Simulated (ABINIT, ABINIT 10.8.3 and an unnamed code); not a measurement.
# Excitons of AlP (F-43m) on ever denser meshes

Aim: the absorption spectrum of AlP (F-43m) with electron-hole interaction, and what each part of the kernel does.

Program: ABINIT 10.8.3 and the unnamed code. Level of theory: PBE and many-body steps on it, plane waves. Results are calculated unless marked as measured.

**1. Starting point**

It takes space group F-43m (No. 216, cubic). The conventional cell has a = 5.473 Å, b = 5.473 Å, c = 5.473 Å, α = 90.00°, β = 90.00°, γ = 90.00°. Al has 4 P at 2.37 Å nearest. Nearest to P lie 4 Al at 2.37 Å. Farther neighbours are not listed.

Coordinates:

```cif
data_structure
_symmetry_space_group_name_H-M 'F-43m'
_symmetry_Int_Tables_number 216
_cell_length_a 5.4730
_cell_length_b 5.4730
_cell_length_c 5.4730
_cell_angle_alpha 90.000
_cell_angle_beta 90.000
_cell_angle_gamma 90.000
_cell_volume 163.93
loop_
_atom_site_label
_atom_site_type_symbol
_atom_site_symmetry_multiplicity
_atom_site_Wyckoff_symbol
_atom_site_fract_x
_atom_site_fract_y
_atom_site_fract_z
_atom_site_occupancy
Al1 Al 4 a 0.00000 0.00000 0.00000 1
P1 P 4 c 0.25000 0.25000 0.25000 1
```

The cell and positions are those that the Materials Project relaxed with its own functionals (PBE, PBE+U or r2SCAN), kept fixed.

**2. Empty states on the mesh, 6×6×6 mesh, 236 bands**

This step: ABINIT 10.8.3; DFT, PBE, plane waves, norm-conserving pseudopotentials.

The sums over transitions need many empty states on a uniform mesh; this step solves for them.

run.abi reads:

```
acell 3*1.0 Angstrom
rprim 
  -0.000000000000 2.736483713000 2.736483713000
  2.736483713000 -0.000000000000 2.736483713000
  2.736483713000 2.736483713000 -0.000000000000
ntypat 2
znucl 13 15
natom 2
typat 1 2
xred 
  0.000000000000 0.000000000000 0.000000000000
  0.750000000000 0.750000000000 0.750000000000
pp_dirpath "pseudos"
pseudos "Al.upf, P.upf"
ecut 18
ngkpt 6 6 6
nshiftk 1
shiftk 0 0 0
kptopt 1
chksymbreak 0
irdden 1
istwfk *1
nband 236
prtvol 0
optdriver 6
gwr_task "HDIAGO"
paral_kgb 0
occopt 1
indata_prefix "in"
outdata_prefix "out"
tmpdata_prefix "tmp"
```

Launch:

```
OMP_NUM_THREADS=1 mpirun -n 4 abinit run.abi > log
```

The log of the run:

```text
.Version 10.8.3 of ABINIT. v10.8.2 released Aug 2026.

 Symmetries : space group F-4 3 m (#216); Bravais cF (face-center cubic)
[... echo of the input left out ...]
== DATASET  1 ==================================================================
-   mpi_nproc: 4, omp_nthreads: 1 (-1 if OMP is not activated)

--- !DatasetInfo
iteration_state: {dtset: 1, }
dimensions: {natom: 2, nkpt: 16, mband: 236, nsppol: 1, nspinor: 1, nspden: 1, mpw: 1018, }
cutoff_energies: {ecut:  18.0, pawecutdg:  -1.0, }
[...]
Indirect band gap semiconductor
 Fundamental gap:     1.587 (eV)
   VBM:     3.774 (eV) at k: [ 0.0000E+00,  0.0000E+00,  0.0000E+00]
   CBM:     5.362 (eV) at k: [ 5.0000E-01,  5.0000E-01,  0.0000E+00]
 Direct gap:         3.223 (eV) at k: [ 0.0000E+00,  0.0000E+00,  0.0000E+00]

== END DATASET(S) ==============================================================
================================================================================

 -outvars: echo values of variables after computation  --------
           etotal      0.0000000000E+00
            nband         236
             nkpt          16
          spgroup         216
 [... the other variables as echoed above ...]

 Calculation completed.
```

The job ended after 6.3 s (4 MPI ranks of Intel Xeon 6975P-C (Granite Rapids), shared host; peak memory 0.47 GiB).

Numbers from this step:

```yaml
gap: 1.587 eV
k_of_the_valence_top: 0, 0, 0
k_of_the_conduction_bottom: 0.5, 0.5, 0
least_direct_gap: 3.223 eV
k_points_computed: 16
lowest_point_of_the_top_converged_band_above_the_valence_top: 166.8560 eV
```

On this mesh the gap is 1.587 eV.

The density comes from a self-consistent run that is not shown.

**3. Screening, 6×6×6 mesh, 228 bands, screening to 239.5 eV**

The RPA dielectric matrix is built and inverted for each q.

This step: RPA screening on PBE, plane waves, norm-conserving pseudopotentials.

Changes to run.abi since step 2:

```diff
@@ -20,10 +20,11 @@
 chksymbreak 0
-irdden 1
 istwfk *1
-nband 236
-prtvol 0
-optdriver 6
-gwr_task "HDIAGO"
-paral_kgb 0
 occopt 1
+irdwfk 1
+optdriver 3
+nband 228
+ecuteps 8.8
+inclvkb 2
+awtr 1
+symchi 1
 indata_prefix "in"
```

The log of the run:

```text
.Version 10.8.3 of ABINIT. v10.8.2 released Aug 2026.

 Symmetries : space group F-4 3 m (#216); Bravais cF (face-center cubic)
[... echo of the input left out ...]
== DATASET  1 ==================================================================
-   mpi_nproc: 4, omp_nthreads: 1 (-1 if OMP is not activated)

--- !DatasetInfo
iteration_state: {dtset: 1, }
dimensions: {natom: 2, nkpt: 16, mband: 228, nsppol: 1, nspinor: 1, nspden: 1, mpw: 1018, }
cutoff_energies: {ecut:  18.0, pawecutdg:  -1.0, }
[...]
--------------------------------------------------------------------------------
[... chi0 elements left out ...]
 For q-point:  0.000010 0.000020 0.000030
  dielectric constant =   8.3297
  dielectric constant without local fields =   9.5864

  Average fulfillment of the sum rule on Im[epsilon] for q-point    1 :     93.90  [%]
[... wings left out ...]
  q-point number  2        q = ( 0.166667, 0.000000, 0.000000) [r.l.u.]
--------------------------------------------------------------------------------
[... chi0 elements left out ...]
  Average fulfillment of the sum rule on Im[epsilon] for q-point    2 :     94.70  [%]

 [... 14 further q-points ...]
```

Run time: 2.5 min. Hardware: 4 MPI ranks; peak memory 1.4 GiB.

This step gave:

| Quantity | Value |
| --- | --- |
| ε∞ with local fields, on this mesh, along the program's q direction | 8.330 |
| the same without local fields | 9.586 |
| plasma frequency | 16.41 eV |
| plane waves in the screening matrix | 331 |

Local fields lower ε∞ by 13 %.

**4. Self-energy, 6×6×6 mesh, 228 bands, screening to 239.5 eV**

The self-energy is evaluated for the states that the input lists, and the levels follow from it, in one-shot runs by the linearised quasiparticle equation.

This step: G0W0 on PBE, plane waves, norm-conserving pseudopotentials.

Changes to run.abi since step 3:

```diff
@@ -23,8 +23,17 @@
 irdwfk 1
-optdriver 3
+optdriver 4
 nband 228
+gwcalctyp 0
+ecutsigx 18
+symsigma 1
+nkptgw 2
+kptgw 
+  0.0000000000 0.0000000000 0.0000000000
+  0.5000000000 0.5000000000 0.0000000000
+bdgw 
+  2 8
+  3 6
 ecuteps 8.8
-inclvkb 2
-awtr 1
-symchi 1
+irdscr 1
+ppmodel 1
 indata_prefix "in"
```

The log of the run:

```text
.Version 10.8.3 of ABINIT. v10.8.2 released Aug 2026.

 Symmetries : space group F-4 3 m (#216); Bravais cF (face-center cubic)
[... echo of the input left out ...]
== DATASET  1 ==================================================================
-   mpi_nproc: 4, omp_nthreads: 1 (-1 if OMP is not activated)

--- !DatasetInfo
iteration_state: {dtset: 1, }
dimensions: {natom: 2, nkpt: 16, mband: 228, nsppol: 1, nspinor: 1, nspden: 1, mpw: 1018, }
cutoff_energies: {ecut:  18.0, pawecutdg:  -1.0, }
[...]
Band     E0 <VxcDFT>   SigX SigC(E0)      Z dSigC/dE  Sig(E)    E-E0       E
[...]
5   5.362  -8.272  -4.607  -3.657   0.793  -0.261  -8.265   0.007   5.368
        6   6.246  -8.990  -5.063  -3.772   0.789  -0.267  -8.868   0.122   6.368

== END DATASET(S) ==============================================================
================================================================================

 -outvars: echo values of variables after computation  --------
           etotal      0.0000000000E+00
            nband         228
             nkpt          16
          spgroup         216
 [... the other variables as echoed above ...]

 Calculation completed.
```

Run time: 63 s. Hardware: 4 MPI ranks; peak memory 1.6 GiB.

Numbers from this step:

```yaml
g0w0_gap_on_the_points_computed: 2.412 eV
starting_gap_on_the_mesh: 1.587 eV
k_of_the_valence_top: 0, 0, 0
k_of_the_conduction_bottom: 0.5, 0.5, 0
least_direct_g0w0_gap_on_the_computed_points: 4.132 eV
```

The gap on the mesh goes from 1.59 eV to 2.41 eV, a correction of +0.82 eV.

The gap opens by 0.825 eV; the next steps shift the empty bands rigidly by 0.825 eV. The least direct G0W0 gap is 4.132 eV, so this shift leaves the direct transitions −0.08 eV off.

**5. Excitons**

Light makes an electron and a hole together. The Bethe-Salpeter equation adds their screened attraction and their exchange, in a window of bands around the gap.

This step: Bethe-Salpeter equation on PBE with a scissors shift, plane waves, norm-conserving pseudopotentials.

Changes to run.abi since step 4:

```diff
@@ -23,17 +23,17 @@
 irdwfk 1
-optdriver 4
-nband 228
-gwcalctyp 0
-ecutsigx 18
-symsigma 1
-nkptgw 2
-kptgw 
-  0.0000000000 0.0000000000 0.0000000000
-  0.5000000000 0.5000000000 0.0000000000
-bdgw 
-  2 8
-  3 6
-ecuteps 8.8
+optdriver 99
+bs_calctype 1
+mbpt_sciss 0.825 eV
+bs_loband 2
+nband 7
+bs_exchange_term 1
+bs_coulomb_term 11
+bs_coupling 0
+bs_algorithm 1
+bs_freq_mesh 0 10 0.1 eV
+zcut 0.15 eV
+ecuteps 4
+ecutwfn 12
+inclvkb 2
 irdscr 1
-ppmodel 1
 indata_prefix "in"
```

The log of the run:

```text
.Version 10.8.3 of ABINIT. v10.8.2 released Aug 2026.

 Symmetries : space group F-4 3 m (#216); Bravais cF (face-center cubic)
[... echo of the input left out ...]
== DATASET  1 ==================================================================
-   mpi_nproc: 4, omp_nthreads: 1 (-1 if OMP is not activated)

--- !DatasetInfo
iteration_state: {dtset: 1, }
dimensions: {natom: 2, nkpt: 16, mband: 7, nsppol: 1, nspinor: 1, nspden: 1, mpw: 568, }
cutoff_energies: {ecut:  12.0, pawecutdg:  -1.0, }
electrons: {nelect:   8.00000000E+00, charge:   0.00000000E+00, occopt:   1.00000000E+00, tsmear:   1.00000000E-02, }

 Exciton: Calculation of dielectric properties by solving the Bethe-Salpeter equation
 in frequency domain and reciprocal space on a transitions basis set.
 Based on a program developed by L. Reining, V. Olevano, F. Sottile,
 S. Albrecht, and G. Onida. Incorporated in ABINIT by M. Giantomassi.

.Using double precision arithmetic ; gwpc =  8

[... cell and pseudopotentials left out ...]
--------------------------------------------------------------------------------

 ==== K-mesh for the wavefunctions ====
 Number of points in the irreducible wedge :    16
[... list of points left out ...]
 Together with 24 symmetry operations and time-reversal symmetry
 yields   216 points in the full Brillouin Zone.

 ==== Q-mesh for the screening function ====
 Number of points in the irreducible wedge :    16
[... list of points left out ...]
 Together with 24 symmetry operations and time-reversal symmetry
 yields   216 points in the full Brillouin Zone.

 vcoul_init : cutoff-mode = AUXILIARY_FUNCTION
 q-points for optical limit:   1
     1)      0.000010    0.000020    0.000030
 setmesh: FFT mesh size selected  =    18x   18x   18
          total number of points  =         5832

 ==== Fundamental parameters for the solution of the Bethe-Salpeter equation: ====
 Algorithm: Direct diagonalization.
 Dimension of the v, W matrices,  npweps  = 113
 Cutoff for the wavefunctions,    npwwfn  = 537
 Number of k-points in the IBZ,   nkibz   = 16
 Highest empty band included,     nband   = 7
 === Spin UP ===
 Number of resonant transitions          1944
 Lowest occupied state                   2
 Highest occupied state                  4
 Lowest unoccupied state                 5
 Highest unoccupied state                7
 Minimum frequency [eV]           Emin    =   0.00
 Maximum frequency [eV]           Emax    =  10.00
 Frequency step [eV]              dE      =   0.10
 Lorentzian broadening [eV]       eta     =   0.15
 RPA L0 with KS energies and KS wavefunctions
 Scissors operator energy [eV] =          0.82
 Local fields effects (v term) included
 Excitonic effects (W term) included
 Full W_GG' included
 W is read from an external SCR file
 Resonant-only calculation (Hermitian case)

 Calculating epsilon_Macro(q-->0,w), along the following directions:
 q = (  0.950345  0.000000  0.000000) [r.l.u.]
 q = (  0.000000  0.950345  0.000000) [r.l.u.]
 q = (  0.000000  0.000000  0.950345) [r.l.u.]
 q = ( -0.000000  0.823023  0.823023) [r.l.u.]
 q = (  0.823023  0.000000  0.823023) [r.l.u.]
 q = (  0.823023  0.823023  0.000000) [r.l.u.]
 Number of electrons calculated from density =    7.9998; Expected =    8.0000
 average of density, n =  0.028925
 r_s =    2.0209
 omega_plasma =   16.4057 [eV]

. Writing resonant excitonic Hamiltonian on file out_BSR; file size=   0.03 [Gb].
 Direct diagonalization of the resonant excitonic Hamiltonian, Matrix size= 1944
. Using LAPACK sequential version.
 Excitonic eigenvalues in eV up to n=   32
   3.80561   3.80667   3.80741   4.08731   4.09373   4.09386   4.10424   4.10687
   4.10731   4.13017   4.13100   4.19163   4.19279   4.21293   4.21704   4.21739
   4.22030   4.22222   4.22261   4.22275   4.22335   4.22404   4.22463   4.22503
   4.22569   4.22607   4.22632   4.25519   4.25978   4.25986   4.26508   4.26807

 First excitonic eigenvalue=    3.81 [eV]
 Last  excitonic eigenvalue=   16.87 [eV]

 GW  direct gap       4.05  0.00 [eV]
 EXC direct gap       3.81  0.00 [eV]
 EXC binding energy   0.24  0.00 [eV]

 Excitonic eigenvalues up to the GW energy gap [eV]
  1 (  3.81  0.00)
  2 (  3.81  0.00)
  3 (  3.81  0.00)

 Macroscopic dielectric function:
 omega [eV] <KS_RPA_nlf>  <GW_RPA_nlf>  <BSE>
   0.0000   9.1377   0.0000   7.9003   0.0000   8.5236   0.0000
   0.1000   9.1417   0.0122   7.9027   0.0072   8.5268   0.0097
   0.2000   9.1538   0.0245   7.9098   0.0144   8.5365   0.0195
   0.3000   9.1742   0.0369   7.9218   0.0217   8.5528   0.0295
   0.4000   9.2029   0.0496   7.9387   0.0291   8.5757   0.0396
   0.5000   9.2401   0.0626   7.9606   0.0366   8.6053   0.0499
   0.6000   9.2860   0.0761   7.9874   0.0444   8.6419   0.0605
   0.7000   9.3411   0.0902   8.0195   0.0523   8.6857   0.0715
   0.8000   9.4058   0.1049   8.0570   0.0605   8.7369   0.0830
   0.9000   9.4804   0.1204   8.0999   0.0689   8.7959   0.0950

 Writing KS-RPA macroscopic dielectric function without local fields to file: out_RPA_NLF_MDF
 Writing GW-RPA macroscopic dielectric function without local fields to file: out_GW_NLF_MDF
 Writing EXC Macroscopic dielectric function to file: out_EXC_MDF

== END DATASET(S) ==============================================================
================================================================================

 -outvars: echo values of variables after computation  --------
           etotal      0.0000000000E+00
            nband           7
             nkpt          16
          spgroup         216
 [... the other variables as echoed above ...]

 Calculation completed.
```

It took 1.7 min on 4 MPI ranks; peak memory 0.39 GiB.

This step gave:

| Item | Value |
| --- | --- |
| direct gap of the transition levels | 4.048 eV |
| transitions in the window | 1944 |
| first strong exciton (over a fiftieth of the strongest listed) | 3.806 eV |
| lowest state | 3.806 eV |
| binding of the lowest state below the direct gap | 0.2419 eV |
| Coulomb term of one mesh cell | 0.2373 eV |

The binding is 1.0 times the screened Coulomb term of one mesh cell (0.24 eV), so it is not shown settled.

The lowest state lies at 3.806 eV, 0.242 eV under the direct gap.

Lines within 3 meV are set at the lowest of them, and the highest group, which the list may cut short, is left out. Lines of the exciton spectrum (strongest = 100):

```csv
position (eV),lines merged,"oscillator strength, relative"
3.806,3,50
4.087,1,71
4.094,2,100
4.104,3,1.4
4.130,2,12
4.192,2,47
4.213,1,20
```

The ε₂ has structure finer than the step of the table below, so its rows give means over 0.5 eV, whole bins alone (the curve runs from 0 to 10 eV). Peaks (eV: height): BSE 4.10: 28.5, 5.00: 28.1, 7.80: 8.42; no electron-hole interaction 5.40: 38.0; Kohn-Sham, no shift 4.50: 38.7.

Mean over the three Cartesian directions of q; broadening 0.15 eV; transition window only. Limits: finite bands, cutoff and mesh; exciton not shown settled in the k mesh. ε₂ against photon energy; means over each step:

| photon energy (eV) | BSE | no electron-hole interaction | Kohn-Sham, no shift |
| --- | --- | --- | --- |
| 0.5 | 0.0504 | 0.0369 | 0.0632 |
| 1.0 | 0.109 | 0.0783 | 0.138 |
| 1.5 | 0.187 | 0.130 | 0.244 |
| 2.0 | 0.309 | 0.204 | 0.425 |
| 2.5 | 0.536 | 0.322 | 0.830 |
| 3.0 | 1.10 | 0.547 | 2.63 |
| 3.5 | 4.10 | 1.15 | 11.8 |
| 4.0 | 19.8 | 4.45 | 20.2 |
| 4.5 | 22.0 | 15.7 | 29.7 |
| 5.0 | 24.2 | 23.7 | 10.8 |
| 5.5 | 7.77 | 24.8 | 9.77 |
| 6.0 | 6.45 | 9.38 | 6.95 |
| 6.5 | 5.26 | 8.89 | 7.28 |
| 7.0 | 5.43 | 7.08 | 8.61 |
| 7.5 | 6.47 | 7.25 | 4.00 |
| 8.0 | 5.92 | 8.00 | 2.03 |
| 8.5 | 2.57 | 2.84 | 1.20 |
| 9.0 | 2.11 | 1.70 | 0.787 |
| 9.5 | 1.38 | 1.01 | 0.474 |

**6. Triplet (no exchange term)**

Changes to run.abi since step 5:

```diff
@@ -28,3 +28,3 @@
 nband 7
-bs_exchange_term 1
+bs_exchange_term 0
 bs_coulomb_term 11
@@ -32,3 +32,3 @@
 bs_algorithm 1
-bs_freq_mesh 0 10 0.1 eV
+bs_freq_mesh 0 8 0.05 eV
 zcut 0.15 eV
```

The log of the run:

```text
.Version 10.8.3 of ABINIT. v10.8.2 released Aug 2026.

 Symmetries : space group F-4 3 m (#216); Bravais cF (face-center cubic)
[... echo of the input left out ...]
== DATASET  1 ==================================================================
-   mpi_nproc: 4, omp_nthreads: 1 (-1 if OMP is not activated)

--- !DatasetInfo
iteration_state: {dtset: 1, }
dimensions: {natom: 2, nkpt: 16, mband: 7, nsppol: 1, nspinor: 1, nspden: 1, mpw: 568, }
cutoff_energies: {ecut:  12.0, pawecutdg:  -1.0, }
electrons: {nelect:   8.00000000E+00, charge:   0.00000000E+00, occopt:   1.00000000E+00, tsmear:   1.00000000E-02, }

 Exciton: Calculation of dielectric properties by solving the Bethe-Salpeter equation
 in frequency domain and reciprocal space on a transitions basis set.
 Based on a program developed by L. Reining, V. Olevano, F. Sottile,
 S. Albrecht, and G. Onida. Incorporated in ABINIT by M. Giantomassi.

.Using double precision arithmetic ; gwpc =  8

[... cell and pseudopotentials left out ...]
--------------------------------------------------------------------------------

 ==== K-mesh for the wavefunctions ====
 Number of points in the irreducible wedge :    16
[... list of points left out ...]
 Together with 24 symmetry operations and time-reversal symmetry
 yields   216 points in the full Brillouin Zone.

 ==== Q-mesh for the screening function ====
 Number of points in the irreducible wedge :    16
[... list of points left out ...]
 Together with 24 symmetry operations and time-reversal symmetry
 yields   216 points in the full Brillouin Zone.

 vcoul_init : cutoff-mode = AUXILIARY_FUNCTION
 q-points for optical limit:   1
     1)      0.000010    0.000020    0.000030
 setmesh: FFT mesh size selected  =    18x   18x   18
[...]
q = (  0.823023  0.823023  0.000000) [r.l.u.]
 Number of electrons calculated from density =    7.9998; Expected =    8.0000
 average of density, n =  0.028925
 r_s =    2.0209
 omega_plasma =   16.4057 [eV]

. Writing resonant excitonic Hamiltonian on file out_BSR; file size=   0.03 [Gb].
 Direct diagonalization of the resonant excitonic Hamiltonian, Matrix size= 1944
. Using LAPACK sequential version.
 Excitonic eigenvalues in eV up to n=   32
   3.79297   3.79439   3.79507   4.05465   4.06588   4.06626   4.08920   4.09550
   4.09617   4.12443   4.12522   4.17660   4.17837   4.20466   4.20961   4.21073
   4.21450   4.21841   4.21877   4.22238   4.22300   4.22372   4.22443   4.22492
   4.22539   4.22592   4.22624   4.25149   4.25173   4.25235   4.25304   4.26402

 First excitonic eigenvalue=    3.79 [eV]
 Last  excitonic eigenvalue=   16.87 [eV]

 GW  direct gap       4.05  0.00 [eV]
 EXC direct gap       3.79  0.00 [eV]
 EXC binding energy   0.26  0.00 [eV]

 Excitonic eigenvalues up to the GW energy gap [eV]
  1 (  3.79  0.00)
  2 (  3.79  0.00)
  3 (  3.80  0.00)

 Macroscopic dielectric function:
 omega [eV] <KS_RPA_nlf>  <GW_RPA_nlf>  <BSE>
   0.0000   9.1377   0.0000   7.9003   0.0000   9.1802   0.0000
   0.0500   9.1387   0.0061   7.9009   0.0036   9.1812   0.0059
   0.1000   9.1417   0.0122   7.9027   0.0072   9.1841   0.0118
[...]
0.4000   9.2029   0.0496   7.9387   0.0291   9.2433   0.0479
   0.4500   9.2204   0.0561   7.9490   0.0329   9.2602   0.0541

 Writing KS-RPA macroscopic dielectric function without local fields to file: out_RPA_NLF_MDF
 Writing GW-RPA macroscopic dielectric function without local fields to file: out_GW_NLF_MDF
 Writing EXC Macroscopic dielectric function to file: out_EXC_MDF

== END DATASET(S) ==============================================================
================================================================================

 -outvars: echo values of variables after computation  --------
           etotal      0.0000000000E+00
            nband           7
             nkpt          16
          spgroup         216
 [... the other variables as echoed above ...]

 Calculation completed.
```

The job ended after 99 s (4 MPI ranks; peak memory 0.39 GiB).

The lowest triplet lies at 3.793 eV; without spin-orbit coupling triplets are dark, so no spectrum is read.

(Part 1 of 3 ends here.)

[Paths, hosts, dates, memory and timing lines, banners, echoed tables and standing remarks are left out of the program output.]

[Logs are printed without paths, hosts, clocks, repeated set-up lines and the standing remarks that a program may print on its own settings, such as how far it seeks lower states.]

[Runs of the session that timed out or met a known fault of the program may be left out.]

[Hosts, paths, dates, database ids (printed as entryN), source tags and the programs' standing remarks are cut or masked in the printed files.]

[G0W0 gaps are taken among the corrected bands and points alone; a level outside them can change the order at an edge.]

[Where the unnamed code stands beside ABINIT at settings called matched, ABINIT's density can come from a denser mesh and the files from another edition; pairs whose starting gaps differed by over 0.03 eV were left out, so agreement reads better than it is.]
